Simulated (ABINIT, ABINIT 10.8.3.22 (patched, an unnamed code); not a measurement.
**LiBH4 (F-43m): G0W0 on several meshes in ABINIT**

How does the mesh move the gap of LiBH4 (F-43m)?

Calculated with ABINIT 10.8.3.22 (patched build); PBEsol and many-body steps on it, plane waves.

This is a report of a sequence of runs, with most program output left out.

## (1) The structure

The structure is cubic, space group F-43m (No. 216). Conventional cell: a = 5.711 Å, b = 5.711 Å, c = 5.711 Å, α = 90.00°, β = 90.00°, γ = 90.00°. Nearest to Li lie 12 H at 2.37 Å. Nearest to B lie 4 H at 1.22 Å. H has 1 B at 1.22 Å nearest. Farther neighbours are not listed.

Structure file:

```cif
data_structure
_symmetry_space_group_name_H-M 'F-43m'
_symmetry_Int_Tables_number 216
_cell_length_a 5.7106
_cell_length_b 5.7106
_cell_length_c 5.7106
_cell_angle_alpha 90.000
_cell_angle_beta 90.000
_cell_angle_gamma 90.000
_cell_volume 186.23
loop_
_atom_site_label
_atom_site_type_symbol
_atom_site_symmetry_multiplicity
_atom_site_Wyckoff_symbol
_atom_site_fract_x
_atom_site_fract_y
_atom_site_fract_z
_atom_site_occupancy
Li1 Li 4 a 0.00000 0.00000 0.00000 1
B1 B 4 b 0.50000 0.00000 0.00000 1
H1 H 16 e 0.37679 0.12321 0.87679 1
```

The cell and positions are those that the Materials Project relaxed with its own functionals (PBE, PBE+U or r2SCAN), kept fixed.

## (2) Empty states on the mesh, 4×4×4 mesh, 157 bands

This step: ABINIT 10.8.3.22 (patched build); DFT, PBEsol, plane waves, norm-conserving pseudopotentials.

The sums over transitions need many empty states on a uniform mesh; this step solves for them.

The input, run.abi:

```
acell 3*1.0 Angstrom
rprim 
  0.000000000000 2.855319000000 2.855319000000
  2.855319000000 0.000000000000 2.855319000000
  2.855319000000 2.855319000000 -0.000000000000
ntypat 3
znucl 3 5 1
natom 6
typat 1 2 3 3 3 3
xred 
  0.000000000000 0.000000000000 0.000000000000
  0.500000000000 0.500000000000 0.500000000000
  0.376786667500 0.376786667500 0.376786667500
  0.869639997500 0.376786667500 0.376786667500
  0.376786667500 0.376786667500 0.869639997500
  0.376786667500 0.869639997500 0.376786667500
pp_dirpath "pseudos"
pseudos "Li.upf, B.upf, H.upf"
ecut 34
ngkpt 4 4 4
nshiftk 1
shiftk 0 0 0
kptopt 1
chksymbreak 0
iscf -2
irdden 1
istwfk *1
nband 157
nbdbuf 14
tolwfr 1e-09
nstep 60
prtvol 0
indata_prefix "in"
outdata_prefix "out"
tmpdata_prefix "tmp"
```

The run is started by

```bash
$ abinit run.abi > log
```

Run time: 97 s. Hardware: 1 MPI rank of Arm Neoverse V2, shared host; peak memory 0.13 GiB.

Numbers from this step:

| Property | Result |
| --- | --- |
| gap | 5.992 eV |
| k of the valence top | 0, 0, 0 |
| k of the conduction bottom | 0.5, 0, 0 |
| least direct gap | 6.297 eV |
| k points computed | 8 |
| lowest point of the top converged band, above the valence top | 113.4688 eV |

On this mesh the gap is 5.992 eV.

The density comes from a self-consistent run that is not shown.

## (3) Screening, 4×4×4 mesh, 61 bands, screening to 141.5 eV

The RPA dielectric matrix is built and inverted for each q.

This step: RPA screening on PBEsol, plane waves, norm-conserving pseudopotentials.

run.abi, as its differences from that of step 2:

```diff
@@ -24,10 +24,11 @@
 chksymbreak 0
-iscf -2
-irdden 1
 istwfk *1
-nband 157
-nbdbuf 14
-tolwfr 1e-09
-nstep 60
-prtvol 0
+occopt 1
+irdwfk 1
+optdriver 3
+nband 61
+ecuteps 5.2
+inclvkb 2
+awtr 1
+symchi 1
 indata_prefix "in"
```

The run is started by

```bash
$ abinit run.abi > log
```

Run time: 15 s. Hardware: 1 MPI rank; peak memory 0.24 GiB.

This step gave:

```
ε∞ with local fields, on this mesh, along the program's q direction : 2.896
the same without local fields                                       : 3.269
plasma frequency                                                    : 17.21 eV
plane waves in the screening matrix                                 : 169
```

Local fields lower ε∞ by 11 %. On a Γ-centred mesh this coarse the value itself is usually too large, while a short band sum pulls it down.

## (4) 4×4×4

The self-energy is evaluated for the states that the input lists, and the levels follow from it, in one-shot runs by the linearised quasiparticle equation.

This step: G0W0 on PBEsol, plane waves, norm-conserving pseudopotentials.

run.abi, as its differences from that of step 3:

```diff
@@ -27,8 +27,17 @@
 irdwfk 1
-optdriver 3
+optdriver 4
 nband 61
+gwcalctyp 0
+ecutsigx 34
+symsigma 1
+nkptgw 2
+kptgw 
+  0.0000000000 0.0000000000 0.0000000000
+  0.5000000000 0.0000000000 0.0000000000
+bdgw 
+  3 9
+  4 8
 ecuteps 5.2
-inclvkb 2
-awtr 1
-symchi 1
+irdscr 1
+ppmodel 1
 indata_prefix "in"
```

The run is started by

```bash
$ abinit run.abi > log
```

Wall time 11 s (1 MPI rank); peak memory 0.25 GiB.

This step gave:

```
G0W0 gap on the points computed              : 8.454 eV
starting gap on the mesh                     : 5.992 eV
k of the valence top                         : 0, 0, 0
k of the conduction bottom                   : 0.5, 0, 0
Z at the valence top                         : 0.797
Z at the conduction bottom                   : 0.838
least direct G0W0 gap on the computed points : 8.789 eV
```

The gap on the mesh goes from 5.99 eV to 8.45 eV, a correction of +2.46 eV.

## (5) Empty states on the mesh, 6×6×6 mesh, 67 bands

This step: DFT, PBEsol, plane waves, norm-conserving pseudopotentials.

run.abi, as its differences from that of step 4:

```diff
@@ -19,3 +19,3 @@
 ecut 34
-ngkpt 4 4 4
+ngkpt 6 6 6
 nshiftk 1
@@ -24,20 +24,10 @@
 chksymbreak 0
+iscf -2
+irdden 1
 istwfk *1
-occopt 1
-irdwfk 1
-optdriver 4
-nband 61
-gwcalctyp 0
-ecutsigx 34
-symsigma 1
-nkptgw 2
-kptgw 
-  0.0000000000 0.0000000000 0.0000000000
-  0.5000000000 0.0000000000 0.0000000000
-bdgw 
-  3 9
-  4 8
-ecuteps 5.2
-irdscr 1
-ppmodel 1
+nband 67
+nbdbuf 6
+tolwfr 1e-09
+nstep 60
+prtvol 0
 indata_prefix "in"
```

The run is started by

```bash
$ abinit run.abi > log
```

Wall time 56 s (1 MPI rank); peak memory 0.11 GiB.

This step gave:

```
gap                                                           : 5.992 eV
k of the valence top                                          : 0, 0, 0
k of the conduction bottom                                    : 0.5, 0, 0
least direct gap                                              : 6.297 eV
k points computed                                             : 16
lowest point of the top converged band, above the valence top : 60.1780 eV
```

On this mesh the gap is 5.992 eV.

## (6) Screening, 6×6×6 mesh, 61 bands, screening to 141.5 eV

This step: RPA screening on PBEsol, plane waves, norm-conserving pseudopotentials.

run.abi, as its differences from that of step 5:

```diff
@@ -24,10 +24,11 @@
 chksymbreak 0
-iscf -2
-irdden 1
 istwfk *1
-nband 67
-nbdbuf 6
-tolwfr 1e-09
-nstep 60
-prtvol 0
+occopt 1
+irdwfk 1
+optdriver 3
+nband 61
+ecuteps 5.2
+inclvkb 2
+awtr 1
+symchi 1
 indata_prefix "in"
```

The run is started by

```bash
$ abinit run.abi > log
```

Elapsed: 92 s, on 1 MPI rank; peak memory 0.42 GiB.

This step gave:

| Item | Value |
| --- | --- |
| ε∞ with local fields, on this mesh, along the program's q direction | 2.834 |
| the same without local fields | 3.202 |
| plasma frequency | 17.21 eV |
| plane waves in the screening matrix | 169 |

## (7) 6×6×6

This step: G0W0 on PBEsol, plane waves, norm-conserving pseudopotentials.

run.abi, as its differences from that of step 6:

```diff
@@ -27,8 +27,17 @@
 irdwfk 1
-optdriver 3
+optdriver 4
 nband 61
+gwcalctyp 0
+ecutsigx 34
+symsigma 1
+nkptgw 2
+kptgw 
+  0.0000000000 0.0000000000 0.0000000000
+  0.5000000000 0.0000000000 0.0000000000
+bdgw 
+  3 9
+  4 8
 ecuteps 5.2
-inclvkb 2
-awtr 1
-symchi 1
+irdscr 1
+ppmodel 1
 indata_prefix "in"
```

The run is started by

```bash
$ abinit run.abi > log
```

Run time: 23 s. Hardware: 1 MPI rank; peak memory 0.44 GiB.

This step gave:

```
G0W0 gap on the points computed              : 8.471 eV
starting gap on the mesh                     : 5.992 eV
k of the valence top                         : 0, 0, 0
k of the conduction bottom                   : 0.5, 0, 0
Z at the valence top                         : 0.797
Z at the conduction bottom                   : 0.838
least direct G0W0 gap on the computed points : 8.806 eV
```

Against G0W0 in ABINIT (4×4×4 mesh, 61 bands, screening to 141.5 eV, Godby-Needs plasmon pole), the gap moves by +0.017 eV.

## (8) The runs together

Times are wall times on 1 MPI rank of Arm Neoverse V2, shared host, good to a factor of about two. A run's time includes the screening step that it read.

| run | mesh | bands | screening cutoff (eV) | DFT gap (eV) | gap on the mesh (eV) | direct (eV) | ε∞ used | time |
| --- | --- | --- | --- | --- | --- | --- | --- | --- |
| 4×4×4 | 4×4×4 | 61 | 141.5 | 5.992 | 8.454 | 8.789 | 2.90 | 26 s |
| 6×6×6 | 6×6×6 | 61 | 141.5 | 5.992 | 8.471 | 8.806 | 2.83 | 1.9 min |

## (9) Summary of results

* 4×4×4: 8.454 eV
* 6×6×6: 8.471 eV
* known limits: not at the basis limit; coarse k mesh

What this shows: 6×6×6: +0.017 eV against 4×4×4. Bands and cutoff are finite, so the gap is not at the basis limit. The miss can reach some tenths of an eV and take either sign; the mesh is an error of its own. In the G0W0 runs levels were corrected at 2 k points alone, so a gap called «on the mesh» is the least over those, and an edge elsewhere would be missed. The 4×4×4 mesh is coarse for this cell, which bears on the long-range parts of exchange and screening.

[Paths, hosts, dates, memory and timing lines, banners, echoed tables and standing remarks are left out of the program output.]

[Logs are printed without paths, hosts, clocks, repeated set-up lines and the standing remarks that a program may print on its own settings, such as how far it seeks lower states.]

[Runs of the session that timed out or met a known fault of the program may be left out.]

[Hosts, paths, dates, database ids (printed as entryN), source tags and the programs' standing remarks are cut or masked in the printed files.]

[G0W0 gaps are taken among the corrected bands and points alone; a level outside them can change the order at an edge.]

[Where the unnamed code stands beside ABINIT at settings called matched, ABINIT's density can come from a denser mesh and the files from another edition; pairs whose starting gaps differed by over 0.03 eV were left out, so agreement reads better than it is.]
